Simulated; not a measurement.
## H_F (−1) in a 54-atom cell of KF (Fm-3m)

How does the lattice of KF (Fm-3m) respond to H_F at charge −1, and which states lie at the filling edge? The model is a cell of 54 host atoms with 1 F taken out and 1 H put in.

Method: plane-wave PAW DFT, PBEsol and HSE06; relaxation and single points of a defect supercell at fixed charge in a uniform background.

Most raw output is cut from this account.

### Step 1. Set-up

The cell holds 54 atoms: 27 K, 26 F and 1 H. Its edges and angles: a = 11.262 Å, b = 11.262 Å, c = 11.262 Å, α = 60.0°, β = 60.0°, γ = 60.0°. It derives from KF (space group Fm-3m). Nearest the centre at fractional (0.500, 0.500, 0.500): H28 at 0.00 Å, K29 at 2.65 Å, K35 at 2.65 Å, K51 at 2.65 Å, K47 at 2.65 Å, K45 at 2.65 Å, K33 at 2.65 Å, F12 at 3.75 Å. The cell carries charge −1.

Coordinates:

```xyz
54
Lattice="0.0000 7.9632 7.9632 7.9632 0.0000 7.9632 7.9632 7.9632 0.0000" Properties=species:S:1:pos:R:3 pbc="T T T"
K     0.0000    0.0000    0.0000
F     2.6544    2.6544    2.6544
K     2.6544    2.6544    0.0000
F     5.3088    5.3088    2.6544
K     5.3088    5.3088    0.0000
F     7.9632    7.9632    2.6544
K     2.6544    0.0000    2.6544
F     5.3088    2.6544    5.3088
K     5.3088    2.6544    2.6544
F     7.9632    5.3088    5.3088
K     7.9632    5.3088    2.6544
F    10.6177    7.9632    5.3088
K     5.3088    0.0000    5.3088
F     7.9632    2.6544    7.9632
K     7.9632    2.6544    5.3088
F    10.6177    5.3088    7.9632
K    10.6177    5.3088    5.3088
F    13.2721    7.9632    7.9632
K     0.0000    2.6544    2.6544
F     2.6544    5.3088    5.3088
K     2.6544    5.3088    2.6544
F     5.3088    7.9632    5.3088
K     5.3088    7.9632    2.6544
F     7.9632   10.6177    5.3088
K     2.6544    2.6544    5.3088
F     5.3088    5.3088    7.9632
K     5.3088    5.3088    5.3088
H     7.9632    7.9632    7.9632
K     7.9632    7.9632    5.3088
F    10.6177   10.6177    7.9632
K     5.3088    2.6544    7.9632
F     7.9632    5.3088   10.6177
K     7.9632    5.3088    7.9632
F    10.6177    7.9632   10.6177
K    10.6177    7.9632    7.9632
F    13.2721   10.6177   10.6177
K     0.0000    5.3088    5.3088
F     2.6544    7.9632    7.9632
K     2.6544    7.9632    5.3088
F     5.3088   10.6177    7.9632
K     5.3088   10.6177    5.3088
F     7.9632   13.2721    7.9632
K     2.6544    5.3088    7.9632
F     5.3088    7.9632   10.6177
K     5.3088    7.9632    7.9632
F     7.9632   10.6177   10.6177
K     7.9632   10.6177    7.9632
F    10.6177   13.2721   10.6177
K     5.3088    5.3088   10.6177
F     7.9632    7.9632   13.2721
K     7.9632    7.9632   10.6177
F    10.6177   10.6177   13.2721
K    10.6177   10.6177   10.6177
F    13.2721   13.2721   13.2721
```

Known beforehand: the electronic dielectric constant, 2.02, and the static one, 6.21, from a response run on this crystal (DFPT, PBEsol) at that run's own cell.

The cell's shortest repeat is 11.3 Å.

The run is spin-polarised, with the moment locked to 1 μB.

### Step 2. Relaxation, PBEsol

Each atom starts 0.05 Å or so off its site in a random direction: a symmetric start keeps its symmetry, and would miss off-centre moves and Jahn–Teller distortions. Forces are taken at one point at (¼, ¼, ¼). The cell holds 1 electron more than the neutral one, with a uniform background that keeps it neutral on the whole. The electron count is odd, so at least one spin is unpaired; this run locks the moment at 1 μB.

The input, qm1_M1.relax/input.yaml:

```yaml
crystal:
  lattice:
    - [0.0, 2.6544134, 2.6544134]
    - [2.6544134, 0.0, 2.6544134]
    - [2.6544134, 2.6544134, 0.0]
  atoms:
    - { symbol: K, position: [0.0, 0.0, 0.0] }
    - { symbol: F, position: [0.5, 0.5, 0.5] }
  supercell: [3, 3, 3]
  defects: [{ substitution: { at: 27, symbol: H } }]
total_charge: -1
basis:
  ecutwfc: 420
  xc_grid: 2
hamiltonian:
  xc: pbesol
  pseudopotentials: { kind: paw, paw: { folder: soft_1 }, xc_functional: pbe }
kpoints:
  mp_grid: { grid: [1, 1, 1], shift: [0.25, 0.25, 0.25] }
magnetization:
  spin_polarized: true
  initial_magnetization: 1
  spin_locking: { lock_magnetization: hard }
scf:
  occupations: { method: fixed }
  max_iter: 80
output:
  forces: true
  charged_corrections:
    epsilon: 2.02
    static_epsilon: 6.21
    defect_position: [0.5, 0.5, 0.5]
relax:
  f_tol: 0.02
  max_steps: 60
  random_displacement: { amplitude: 0.05, seed: 1190 }
checkpoint:
  write: "../qm1_M1.relax.run"
  compress: false
  write_wavefunctions: true
  write_every: 100000
```

Command:

```bash
$ dft run input.yaml --threads 8 --pin off --max-ram 18841MiB --backend cpu --events-out ev --progress --plain --runs-dir out
```

The job ended after 42 s (8 threads of Arm Neoverse V2, shared host; peak memory 3 GiB; 5.3 min of CPU time).

Relaxation path:

```
step  energy less that of the first step (eV)  largest force component (eV/Å)
   1                                   0.0000                          0.2654
   2                                  -0.0600                          0.3627
   3                                  -0.2209                          0.0230
   4                                  -0.2217                          0.0027
```

The atoms that moved most (Å, from the sites as typed, ahead of the random displacement, the mean shift of all atoms taken out):

```
atom      dx      dy      dz  length
 K51   0.000  -0.001   0.039   0.039
 K33   0.000  -0.039   0.000   0.039
 K45  -0.039   0.000   0.000   0.039
 K35   0.038   0.000   0.000   0.038
 K47   0.000   0.038   0.000   0.038
 K29   0.000   0.000  -0.038   0.038
 F26   0.004   0.003   0.002   0.005
 F22   0.003   0.003   0.003   0.005
```

The largest force component ends at 0.0027 eV/Å, within the tolerance of 0.02 eV/Å. The energy fell by 0.22 eV, counted from the randomly displaced start.

Neighbours of H28 at the end:

```
atom  distance (Å)
 K45         2.693
 K51         2.693
 K29         2.693
 K33         2.693
 K47         2.693
 K35         2.693
 F26         3.748
 F34         3.749
 F46         3.749
 F10         3.750
 F44         3.750
 F32         3.750
 F22         3.750
 F30         3.750
 F16         3.751
 F40         3.751
```

### Step 3. Relaxing the atoms, HSE06

A change of functional changes the forces, most of all where a carrier localises, so the structure is relaxed again under HSE06.

The sampling is now the zone centre alone.

The input, qm1_M1.hrelax/input.yaml:

```yaml
crystal:
  checkpoint: "../qm1_M1.relax.run"
  host: checkpoint
total_charge: -1
basis:
  ecutwfc: 420
  xc_grid: 2
hamiltonian:
  xc: hse06
  pseudopotentials: { kind: paw, paw: { folder: soft_1 } }
kpoints:
  mp_grid: { grid: [1, 1, 1] }
magnetization:
  spin_polarized: true
  initial_magnetization: 1
  spin_locking: { lock_magnetization: hard }
scf:
  occupations: { method: fixed }
  max_iter: 80
output:
  forces: true
  charged_corrections:
    epsilon: 2.02
    static_epsilon: 6.21
    defect_position: [0.5, 0.5, 0.5]
relax:
  f_tol: 0.03
  max_steps: 40
  escape_saddle: false
checkpoint:
  read: "../qm1_M1.relax.run"
  write: "../qm1_M1.hrelax.run"
  compress: false
  write_wavefunctions: true
  write_every: 100000
```

Run time: 95 s. Hardware: 8 threads; peak memory 2.9 GiB; 12 min of CPU time.

No atom moved by 0.005 Å in the relaxation.

The largest force component ends at 0.0294 eV/Å, within the tolerance of 0.03 eV/Å.

### Step 4. Levels and charges at this geometry

Exact exchange opens the gap and lessens the self-interaction that spreads bound carriers; this run is a single point that starts from the saved hybrid relaxation. This run also reports how far each state near the gap is spread, and the spin density at the nuclei.

The sampling is now one point at (¼, ¼, ¼).

The input, qm1_M1.hybq/input.yaml:

```yaml
crystal:
  checkpoint: "../qm1_M1.hrelax.run"
  host: checkpoint
total_charge: -1
basis:
  ecutwfc: 420
  xc_grid: 2
hamiltonian:
  xc: hse06
  pseudopotentials: { kind: paw, paw: { folder: soft_1 } }
kpoints:
  mp_grid: { grid: [1, 1, 1], shift: [0.25, 0.25, 0.25] }
magnetization:
  spin_polarized: true
  initial_magnetization: 1
  spin_locking: { lock_magnetization: hard }
scf:
  occupations: { method: fixed }
  max_iter: 80
output:
  forces: true
  charged_corrections:
    epsilon: 2.02
    static_epsilon: 6.21
    defect_position: [0.5, 0.5, 0.5]
  eigenvalues: true
  eigenstates: { localisation: true }
  populations: true
  efg: {}
  write_density: true
  write_potential: true
  volumetric_format: npy
checkpoint:
  read: "../qm1_M1.hrelax.run"
  write: "../qm1_M1.hybq.run"
  compress: false
  write_wavefunctions: false
  write_every: 100000
```

It took 4.7 min on 8 threads; peak memory 4.8 GiB; 35 min of CPU time.

Under HSE06 at one point at (¼, ¼, ¼) the largest force component on this structure is 0.03 eV/Å.

From eigenstates.tsv, first k-point; energies on the run's zero. The participation number counts the atoms that a state is spread over, of 54; bands count from 0.

```
spin  band  energy (eV)  occupation  participation  largest share on  share
down   207       -0.157        1.00           18.5               F52   0.09
down   208       -0.157        1.00           18.4               F20   0.08
down   209       -0.154        1.00           20.8               F36   0.07
down   210       -0.121        1.00           22.7               F36   0.06
down   211       -0.121        1.00           22.7               F36   0.06
down   212        2.997        1.00            1.5               H28   0.83
down   213        8.456        0.00           53.0                F4   0.02
down   214        9.657        0.00           49.7               H28   0.05
down   215       10.018        0.00           20.8               H28   0.14
down   216       10.018        0.00           20.8               H28   0.14
down   217       10.328        0.00           35.3               H28   0.09
  up   208       -0.162        1.00           18.3               F36   0.08
  up   209       -0.162        1.00           20.9               F36   0.07
  up   210       -0.126        1.00           22.8               F36   0.06
  up   211       -0.126        1.00           22.8               F36   0.06
  up   212        2.939        1.00            1.4               H28   0.83
  up   213        8.225        1.00           52.9                F4   0.02
  up   214        9.587        0.00           50.6               H28   0.04
  up   215        9.979        0.00           22.8               H28   0.13
  up   216        9.979        0.00           22.8               H28   0.13
  up   217       10.271        0.00           37.8               H28   0.08
  up   218       10.437        0.00           36.0                K1   0.08
```

Under HSE06 at one point at (¼, ¼, ¼), the highest filled state is spin up, spread over 53 of 54 atoms, and the lowest empty one, 0.23 eV above it, is spin down, spread over 53 of 54 atoms.

Löwdin populations of the atoms near the centre, and their excess over far atoms of the same element, which can also hold differences between inequivalent host sites (the log counts sites from 0):

```
atom  distance from the centre (Å)  electrons  excess
 H28                          0.01      1.637       -
 K47                          2.69      8.179   0.015
 K45                          2.69      8.179   0.015
 K29                          2.69      8.179   0.015
 K51                          2.69      8.179   0.015
 K35                          2.69      8.179   0.015
 K33                          2.70      8.179   0.015
 F46                          3.74      7.808   0.000
```

The largest moments in the atoms' spheres: H28 0.01, K15 0.01, K11 0.01, K39 0.01, K31 0.01, K23 0.01 μB.

Isotropic hyperfine couplings from the contact spin densities (Fermi contact term with core polarisation, no dipolar part), the largest:

```
atom  isotope  distance from the centre (Å)  contact spin density (e/Å³)  A (MHz)
  F4      19F                          6.49                        0.382    238.2
  F8      19F                          6.50                        0.382    238.1
 F52      19F                          6.50                        0.382    238.0
 F20      19F                          6.50                        0.382    237.9
 F48      19F                          6.50                        0.382    237.9
 F36      19F                          6.50                        0.381    237.7
 F42      19F                          5.30                        0.347    216.6
 F18      19F                          5.31                        0.347    216.6
 F50      19F                          5.31                        0.347    216.5
  F6      19F                          5.31                        0.347    216.5
```

Spin density in the ac plane at fractional y = 0.500, through the centre, with atoms of F and H within 0.45 Å of it.

Ten even steps from '_' (-0.02 × 1e-2 e/Å³) to '@' (1.77 × 1e-2 e/Å³), each cell a mean:
```
__________________________________..........____________________
______________________________________......____________________
________________________________________....____________________
________::--..________________..--..______..________--::________
__________..______________________________....______....________
____________________________________________....________________
____________________________________________......______________
..______________________________________________........______..
______________________________________________________..........
__________________________________________________________......
____________________________::--::____________________________..
..______::::________________::%%@@--..______________::--______..
..________::________________..==##++..________________..________
....____________________________....____________________________
........________________________________________________________
............____________________________________________________
____________........__________________________________________..
________________....____________________________________________
__________________....__________________________________________
________..--..______..________::..__________________..::________
__________....______....______..::__________________..--..______
______________________....______________________________________
______________________........__________________________________
____________________..............________....__________________
```
Columns run along a (11.3 Å), rows up along c (11.3 Å). Atoms in or near the plane, at fractional coordinates: F at (0.17, 0.17), F at (0.17, 0.50), F at (0.17, 0.83), F at (0.50, 0.17), H at (0.50, 0.50), F at (0.50, 0.83), F at (0.83, 0.17), F at (0.83, 0.50), F at (0.83, 0.83).

(Part 1 of 2 ends here.)

[Logs are printed without paths, hosts, clocks, repeated set-up lines and the standing remarks that a program may print on its own settings, such as how far it seeks lower states.]

[Hosts, paths, dates, database ids (printed as entryN), source tags and the programs' standing remarks are cut or masked in the printed files.]

[A defect's name tells the site on which it was built; relaxed atoms can leave that site.]

[For some hosts the program warned that the k-mesh of the response run may be too coarse for force constants and the static dielectric constant; such warnings are not shown here.]
